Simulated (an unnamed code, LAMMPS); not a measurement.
## Glassy 62P2O5-14Al2O3-24BaO (mol %) (160 atoms): a reference run and its variants

Density of this cell: 2.89 g/cm³. The cell holds 160 atoms: 36 P, 8 Al, 7 Ba and 109 O. Its edges and angles: a = 13.235 Å, b = 13.235 Å, c = 13.235 Å, α = 90.0°, β = 90.0°, γ = 90.0°. 160 atoms (36 P, 8 Al, 7 Ba, 109 O) placed at random at 2.92 g/cm³, melted at 4000 K for 10 ps at fixed volume with the Morse and Coulomb pair potential with partial charges (Pedone, Malavasi, Menziani, Cormack and Segre, J. Phys. Chem. B 110, 11780 (2006)). Quenched from 4000 K to 300 K at 100 K/ps and fixed volume, held 10 ps at zero pressure.

Geometry: as built.

Reference run: Kohn-Sham DFT, PBE, PAW (set soft_2), plane waves (unnamed code), cutoff 420 eV, Γ point, fermi-dirac smearing of 0.05 eV.

- r.m.s. force component: 1.439 eV/Å
- pressure: 2.294 GPa
- gap (highest filled to lowest empty level): 0.6088 eV
- SCF cycles: 11
- time: 90 s on 8 threads of Arm Neoverse N1, shared host

Variants, in no order:
A. functional revPBE
B. cutoff 200 eV
C. functional r2SCAN (500 eV)
D. k-mesh 2×2×2

**Question.** Rank the variants by how far their forces lie from the reference's, least first.

D, A, C, B.

```tsv
variant	Δ force, r.m.s. (meV/Å)	share of r.m.s. force (%)
D. k-mesh 2×2×2	0.878	0.061
A. functional revPBE	54.3	3.78
C. functional r2SCAN (500 eV)	251	17.4
B. cutoff 200 eV	575	40.0
```

[Logs are printed without paths, hosts, clocks, repeated set-up lines and the standing remarks that a program may print on its own settings, such as how far it seeks lower states.]

[Hosts, paths, dates, database ids (printed as entryN), source tags and the programs' standing remarks are cut or masked in the printed files.]
